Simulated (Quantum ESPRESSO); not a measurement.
# BaO (Fm-3m): modes at Γ and the response to a field, part 2 of 2

Aim: the zone-centre modes of BaO (Fm-3m).

Quantum ESPRESSO 7.5; DFT LDA, scalar-relativistic, plane waves, PseudoDojo norm-conserving pseudopotentials.

So far. Step 2 (A first look): A gap of 1.8 eV opens on this mesh, so the crystal is taken as an insulator; the start stands at -3.1 GPa. Step 4 (Ground state): The cell stands at -0.019 GPa, close enough for phonons. The relaxed cell has a = 5.452 Å (conventional setting).

The database entry behind the starting cell differs from later determinations by our own check (0.1 to 0.3 % short, probably kX units), so it need not match the best structure at ambient conditions.

**5. Linear response at Γ**

At q = 0 one unit cell holds all displacements; symmetry groups them into irreducible representations that are solved one by one. The response to a field gives ε∞ and the Born charges, which polar modes need.

The input, ph.in:

```
phonons
 &inputph
    prefix='x',
    outdir='./tmp',
    fildyn='g.dyn',
    tr2_ph=1.0d-18,
    epsil=.true.,
 /
0.000000000000 0.000000000000 0.000000000000
```

Launch:

```bash
$ OMP_NUM_THREADS=1 mpirun -n 4 ph.x -nk 4 -in ph.in > ph.out
```

The program printed:

```text
[banners, grids, parts of the stress and lines that vanish by symmetry left out]
[banner, memory and clock lines left out]
Program PHONON v.7.5

     ./tmp/x.save/

     IMPORTANT: XC functional enforced from input :
     Exchange-correlation= PW
                           (   1   4   0   0   0   0   0)
     Any further DFT definition will be discarded
     Please, verify this is what you really want

     G-vector sticks info

     Reading collected, re-writing distributed wavefunctions in ./tmp/

     Number and degeneracy of irreps per q-point
       N         xq(1)         xq(2)         xq(3)   N irreps
       1   0.000000000   0.000000000   0.000000000       2
        3   3

     Calculation of q =    0.0000000   0.0000000   0.0000000

     phonons

     bravais-lattice index     =            0
     lattice parameter (alat)  =       7.2853  a.u.
     unit-cell volume          =     273.4224 (a.u.)^3
     number of atoms/cell      =            2
     number of atomic types    =            2
     kinetic-energy cut-off    =      84.0000  Ry
     charge density cut-off    =     336.0000  Ry
     convergence threshold     =      1.0E-18
     beta                      =       0.7000
     number of iterations used =            4
     Exchange-correlation= PW
                           (   1   4   0   0   0   0   0)

     celldm(1)=    7.28534  celldm(2)=    0.00000  celldm(3)=    0.00000
     celldm(4)=    0.00000  celldm(5)=    0.00000  celldm(6)=    0.00000

     crystal axes: (cart. coord. in units of alat)
               a(1) = (  0.0000  0.7071  0.7071 )
               a(2) = (  0.7071  0.0000  0.7071 )
               a(3) = (  0.7071  0.7071  0.0000 )

     reciprocal axes: (cart. coord. in units 2 pi/alat)
               b(1) = ( -0.7071  0.7071  0.7071 )
               b(2) = (  0.7071 -0.7071  0.7071 )
               b(3) = (  0.7071  0.7071 -0.7071 )

     Atoms inside the unit cell:

     Cartesian axes

     site n.  atom      mass           positions (alat units)
        1  Ba    137.3270   tau(    1) = (    0.00000    0.00000    0.00000  )
        2  O      15.9990   tau(    2) = (    0.70711    0.70711    0.70711  )

     Computing dynamical matrix for
                    q = (   0.0000000   0.0000000   0.0000000 )

     49 Sym.Ops. (with q -> -q+G )

     G cutoff =  451.7300  (  28475 G-vectors)     FFT grid: ( 45, 45, 45)
     number of k points=    29
                       cart. coord. in units 2pi/alat
        k(    1) = (   0.0000000   0.0000000   0.0000000), wk =   0.0039062
        k(    2) = (   0.0883883   0.0883883  -0.0883883), wk =   0.0312500
        k(    3) = (   0.1767767   0.1767767  -0.1767767), wk =   0.0312500
        [... further k-points left out ...]

     PseudoPot. # 1 for Ba read from file:
     ./pseudo/Ba.upf
     Pseudo is Norm-conserving + core correction, Zval = 10.0
     Using radial grid of 1912 points,  6 beta functions with:
                l(1) =   0
                l(2) =   0
                l(3) =   1
                l(4) =   1
                l(5) =   2
                l(6) =   2

     PseudoPot. # 2 for O  read from file:
     ./pseudo/O.upf
     Pseudo is Norm-conserving + core correction, Zval =  6.0
     Using radial grid of  926 points,  5 beta functions with:
                l(1) =   0
                l(2) =   0
                l(3) =   1
                l(4) =   1
                l(5) =   2

     Mode symmetry, O_h (m-3m)  point group:

     Electric field:
     Dielectric constant
     Born effective charges as d Force / d E

     Atomic displacements:
     There are    2 irreducible representations

     Representation     1      3 modes -  To be done

     Representation     2      3 modes -  To be done

     Alpha used in Ewald sum =   2.8000

     Electric Fields Calculation

      iter #   1   av.it.:   7.2
      thresh= 1.000E-02 alpha_mix =  0.700 |ddv_scf|^2 =  6.119E-08

      iter #   2   av.it.:  12.9
      thresh= 2.474E-05 alpha_mix =  0.700 |ddv_scf|^2 =  3.953E-09

      iter #   3   av.it.:  12.7
      thresh= 6.287E-06 alpha_mix =  0.700 |ddv_scf|^2 =  5.764E-11

      iter #   4   av.it.:  13.0
      thresh= 7.592E-07 alpha_mix =  0.700 |ddv_scf|^2 =  2.285E-12

      iter #   5   av.it.:  12.3
      thresh= 1.512E-07 alpha_mix =  0.700 |ddv_scf|^2 =  6.464E-14

      iter #   6   av.it.:  12.7
      thresh= 2.543E-08 alpha_mix =  0.700 |ddv_scf|^2 =  2.155E-16

      iter #   7   av.it.:  13.0
      thresh= 1.468E-09 alpha_mix =  0.700 |ddv_scf|^2 =  1.092E-17

      iter #   8   av.it.:  13.2
      thresh= 3.305E-10 alpha_mix =  0.700 |ddv_scf|^2 =  1.387E-20

     End of electric fields calculation

          Dielectric constant in cartesian axis

          (       4.332327823      -0.000000000      -0.000000000 )
          (      -0.000000000       4.332327823      -0.000000000 )
          (      -0.000000000      -0.000000000       4.332327823 )

          Effective charges (d Force / dE) in cartesian axis without acoustic sum rule applied (asr)

           atom    1  Ba    Mean Z*:        2.79674
      Ex  (        2.79674       -0.00000        0.00000 )
      Ey  (       -0.00000        2.79674        0.00000 )
      Ez  (        0.00000        0.00000        2.79674 )
           atom    2  O     Mean Z*:       -2.79751
      Ex  (       -2.79751       -0.00000        0.00000 )
      Ey  (        0.00000       -2.79751       -0.00000 )
      Ez  (        0.00000        0.00000       -2.79751 )

          Effective charges Sum: Mean:       -0.00076
             -0.00076       -0.00000        0.00000
             -0.00000       -0.00076        0.00000
              0.00000        0.00000       -0.00076

          Effective charges (d Force / dE) in cartesian axis with asr applied:
           atom    1  Ba    Mean Z*:        2.79712
      E*x (        2.79712       -0.00000        0.00000 )
      E*y (       -0.00000        2.79712        0.00000 )
      E*z (        0.00000        0.00000        2.79712 )
           atom    2  O     Mean Z*:       -2.79712
      E*x (       -2.79712        0.00000       -0.00000 )
      E*y (        0.00000       -2.79712       -0.00000 )
      E*z (       -0.00000       -0.00000       -2.79712 )

     Representation #   1 modes #   1   2   3

     Self-consistent Calculation

      iter #   1   av.it.:   7.0
      thresh= 1.000E-02 alpha_mix =  0.700 |ddv_scf|^2 =  4.650E-07

      iter #   2   av.it.:  13.2
      thresh= 6.819E-05 alpha_mix =  0.700 |ddv_scf|^2 =  1.693E-08

      iter #   3   av.it.:  13.3
      thresh= 1.301E-05 alpha_mix =  0.700 |ddv_scf|^2 =  2.264E-10

      iter #   4   av.it.:  13.2
      thresh= 1.505E-06 alpha_mix =  0.700 |ddv_scf|^2 =  5.179E-12

      iter #   5   av.it.:  13.1
      thresh= 2.276E-07 alpha_mix =  0.700 |ddv_scf|^2 =  6.528E-14

      iter #   6   av.it.:  12.9
      thresh= 2.555E-08 alpha_mix =  0.700 |ddv_scf|^2 =  1.872E-16

[...]
End of self-consistent calculation

     Convergence has been achieved

     Representation #   2 modes #   4   5   6

     Self-consistent Calculation

[...]
iter #   2   av.it.:  13.5
      thresh= 4.100E-05 alpha_mix =  0.700 |ddv_scf|^2 =  1.326E-08

      iter #   3   av.it.:  13.4
      thresh= 1.151E-05 alpha_mix =  0.700 |ddv_scf|^2 =  1.602E-10

      iter #   4   av.it.:  13.3
      thresh= 1.266E-06 alpha_mix =  0.700 |ddv_scf|^2 =  1.538E-13

      iter #   5   av.it.:  13.1
      thresh= 3.922E-08 alpha_mix =  0.700 |ddv_scf|^2 =  5.435E-15

      iter #   6   av.it.:  13.7
      thresh= 7.372E-09 alpha_mix =  0.700 |ddv_scf|^2 =  7.160E-17

      iter #   7   av.it.:  13.6
      thresh= 8.461E-10 alpha_mix =  0.700 |ddv_scf|^2 =  2.104E-18

      iter #   8   av.it.:  13.3
      thresh= 1.450E-10 alpha_mix =  0.700 |ddv_scf|^2 =  1.796E-20

     End of self-consistent calculation

     Convergence has been achieved

     Number of q in the star =    1
     List of q in the star:
          1   0.000000000   0.000000000   0.000000000

          Dielectric constant in cartesian axis

          (       4.332327823      -0.000000000      -0.000000000 )
          (      -0.000000000       4.332327823      -0.000000000 )
          (      -0.000000000      -0.000000000       4.332327823 )

          Effective charges (d Force / dE) in cartesian axis without acoustic sum rule applied (asr)

           atom    1  Ba    Mean Z*:        2.79674
      Ex  (        2.79674       -0.00000        0.00000 )
      Ey  (       -0.00000        2.79674        0.00000 )
      Ez  (        0.00000        0.00000        2.79674 )
           atom    2  O     Mean Z*:       -2.79751
      Ex  (       -2.79751       -0.00000        0.00000 )
      Ey  (        0.00000       -2.79751       -0.00000 )
      Ez  (        0.00000        0.00000       -2.79751 )

          Effective charges Sum: Mean:       -0.00076
             -0.00076       -0.00000        0.00000
             -0.00000       -0.00076        0.00000
              0.00000        0.00000       -0.00076

          Effective charges (d Force / dE) in cartesian axis with asr applied:
           atom    1  Ba    Mean Z*:        2.79712
      E*x (        2.79712       -0.00000        0.00000 )
      E*y (       -0.00000        2.79712        0.00000 )
      E*z (        0.00000        0.00000        2.79712 )
           atom    2  O     Mean Z*:       -2.79712
      E*x (       -2.79712        0.00000       -0.00000 )
      E*y (        0.00000       -2.79712       -0.00000 )
      E*z (       -0.00000       -0.00000       -2.79712 )

     Diagonalizing the dynamical matrix

     q = (    0.000000000   0.000000000   0.000000000 )

 **************************************************************************
     freq (    1) =      -0.035250 [THz] =      -1.175821 [cm-1]
     freq (    2) =      -0.035250 [THz] =      -1.175821 [cm-1]
     freq (    3) =      -0.035250 [THz] =      -1.175821 [cm-1]
     freq (    4) =       2.928364 [THz] =      97.679719 [cm-1]
     freq (    5) =       2.928364 [THz] =      97.679719 [cm-1]
     freq (    6) =       2.928364 [THz] =      97.679719 [cm-1]
 **************************************************************************

     Mode symmetry, O_h (m-3m)  point group:

     freq (   1-   3) =         -1.2  [cm-1]   --> T_1u G_15  G_4- I
     freq (   4-   6) =         97.7  [cm-1]   --> T_1u G_15  G_4- I
```

Elapsed: 7.2 min, on 4 MPI ranks of Intel Xeon at 2.50GHz (Skylake/Cascade Lake), shared host; 24 min of CPU time.

Numbers from this step:

```
miss of the charge sum rule                                       : 7.70e-4 e
largest acoustic frequency at the zone centre before the sum rule : -1.18 cm⁻¹
highest optical zone-centre mode (no LO-TO term)                  : 97.68 cm⁻¹
lowest optical zone-centre mode                                   : 97.68 cm⁻¹
mean high-frequency dielectric constant                           : 4.332
largest Born charge in size (third of the trace)                  : 2.797 e
```

Born charge (rows field, columns displacement), before the sum rule (e), principal values of the symmetric part by kind of site:

```
atom  atoms with these values    low  middle   high   mean
 Ba1                        1   2.80    2.80   2.80   2.80
  O2                        1  -2.80   -2.80  -2.80  -2.80
```

In full for Ba1:

```
2.80 0.00 0.00
0.00 2.80 0.00
0.00 0.00 2.80
```

High-frequency dielectric tensor:

```
4.33 0.00 0.00
0.00 4.33 0.00
0.00 0.00 4.33
```

The acoustic modes at Γ come out as far as 1.2 cm⁻¹ from zero, where they should vanish, a small numerical error; the Born charges miss their sum rule by 7.7e-4 e, which is good.

**6. Zone-centre analysis**

A rigid shift of the crystal must cost nothing, but grids and finite bases break this; the acoustic sum rule is imposed before the matrix is diagonalised again. With Born charges the intensities follow, and the static dielectric tensor.

The input, dynmat.in:

```
 &input
    fildyn='g.dyn',
    asr='simple',
    fileig='dynmat.eig',
    lperm=.true.,
 /
```

Launch:

```bash
$ dynmat.x -in dynmat.in > dynmat.out
```

The program printed:

```text
[banner, memory and clock lines left out]
Program DYNMAT v.7.5

     Reading Dynamical Matrix from file g.dyn
     ...Force constants read
     ...epsilon and Z* read
     A direction for q was not specified:TO-LO splitting will be absent

     Polarizability (A^3 units)
     multiply by 0.473759 for Clausius-Mossotti correction
        10.744231   -0.000000   -0.000000
        -0.000000   10.744231   -0.000000
        -0.000000   -0.000000   10.744231

     IR activities are in (D/A)^2/amu units

# mode   [cm-1]    [THz]      IR
    1     -0.00   -0.0000    0.0000
    2     -0.00   -0.0000    0.0000
    3      0.00    0.0000    0.0000
    4     97.75    2.9305   12.5968
    5     97.75    2.9305   12.5968
    6     97.75    2.9305   12.5968

Electronic dielectric permittivity tensor (relative, adimensional)
         4.332328   -0.000000   -0.000000
        -0.000000    4.332328   -0.000000
        -0.000000   -0.000000    4.332328

 ... with zone-center polar mode contributions
        73.730355    0.000000   -0.000000
         0.000000   73.730355    0.000000
        -0.000000    0.000000   73.730355
```

Elapsed: 1.1 s, on 1 thread.

This step gave:

- highest optical zone-centre mode (no LO-TO term): 97.75 cm⁻¹
- lowest optical zone-centre mode: 97.75 cm⁻¹
- mean static dielectric constant: 73.73

Unit eigenvectors of the mass-weighted matrix after the sum rule; no LO-TO term. Modes at Γ, with each element's share of the kinetic energy:

```
mode  frequency (cm⁻¹)  symmetry  Ba %  O %
   1               0.0  acoustic    90   10
   2               0.0  acoustic    90   10
   3               0.0  acoustic    90   10
   4              97.8       T1u    10   90
   5              97.8       T1u    10   90
   6              97.8       T1u    10   90
```

Displacements in mode 4 (97.8 cm⁻¹), the largest set to 1:
```
Ba1 -0.07 -0.12  0.00
O2   0.58  1.00  0.00
```

Degenerate modes summed, no LO-TO term. Infrared lines, with heights relative to the strongest:

```
position (cm⁻¹)  lines merged  label  IR intensity, relative
             98             3    T1u                     100
```

Static dielectric tensor (ions relaxed, fixed cell):

```
73.73  0.00  0.00
 0.00 73.73  0.00
 0.00  0.00 73.73
```

The rule moves no optical mode by more than 0.1 cm⁻¹.

**7. Modes along a direction of q (1 0 0)**

A longitudinal polar mode sets up a macroscopic field that stiffens it; the term hangs on the direction from which q goes to zero.

The input, dynmat.in:

```
 &input
    fildyn='g.dyn',
    asr='simple',
    fileig='dynmat.eig',
    q(1)=1.0,
    q(2)=0.0,
    q(3)=0.0,
 /
```

Launch:

```bash
$ dynmat.x -in dynmat.in > dynmat.out
```

The program printed:

```text
[banner, memory and clock lines left out]
Program DYNMAT v.7.5

     Reading Dynamical Matrix from file g.dyn
     ...Force constants read
     ...epsilon and Z* read

     Polarizability (A^3 units)
     multiply by 0.473759 for Clausius-Mossotti correction
        10.744231   -0.000000   -0.000000
        -0.000000   10.744231   -0.000000
        -0.000000   -0.000000   10.744231

     IR activities are in (D/A)^2/amu units

# mode   [cm-1]    [THz]      IR
    1     -0.00   -0.0000    0.0000
    2     -0.00   -0.0000    0.0000
    3     -0.00   -0.0000    0.0000
    4     97.75    2.9305   12.5968
    5     97.75    2.9305   12.5968
    6    403.25   12.0892   12.5968
```

The job ended after 0.97 s (1 thread).

This step gave:

| Property | Result |
| --- | --- |
| highest mode moved by the LO-TO term | 403.2 cm⁻¹ |

Zone-centre frequencies as printed; negative means imaginary. Modes:

```
mode  frequency (cm⁻¹)
   1                 0
   2                 0
   3                 0
   4             97.75
   5             97.75
   6             403.2
```

The field moves one mode, from 98 to 403 cm⁻¹; the others stay.

**8. Results**

* space group after relaxation: Fm-3m
* volume per atom: 20.3 Å³
* gap on the k-mesh: 1.70 eV
* highest optical zone-centre mode (no LO-TO term): 97.8 cm⁻¹
* highest mode moved by the LO-TO term: 403.2 cm⁻¹
* mean high-frequency dielectric constant: 4.33
* largest Born charge in size (third of the trace): 2.80 e
* mean static dielectric constant: 73.7
* imaginary optical modes at the zone centre (no q mesh in this session): none

**Reading.** At the LDA level the optical modes of BaO (Fm-3m) at the zone centre (no LO-TO term) lie at 98 cm⁻¹. Along the directions run, the highest mode that the macroscopic field moves lies at 403 cm⁻¹. Lattice motion raises the mean dielectric constant from 4.332 to 73.73. The Born charge of O is -2.797 e against a formal charge of -2: displacements drive charge along the bonds, a mark of mixed ionic and covalent bonding and of large LO-TO splittings. The Lyddane-Sachs-Teller relation holds: (ωLO/ωTO)² is 17.02 and ε₀/ε∞ is 17.02. Left out of this account: PBE with PseudoDojo NC, since it is gradient-corrected and no frozen-mode check or second program bears its response out; PBEsol with PseudoDojo NC, since it is gradient-corrected and no frozen-mode check or second program bears its response out. What is said of the levels holds for those shown. These are harmonic frequencies at zero temperature: anharmonic shifts and linewidths and thermal expansion are left out. Spin-orbit coupling is left out, which can matter for the heavy elements here. The published file for Ba has no f projectors, which tends to make oxide cells too large.

[Host names and launcher messages were left out of these logs when they were recorded.]

[Logs are printed without paths, hosts, clocks, repeated set-up lines and the standing remarks that a program may print on its own settings, such as how far it seeks lower states.]

[Hosts, paths, dates, database ids (printed as entryN), source tags and the programs' standing remarks are cut or masked in the printed files.]
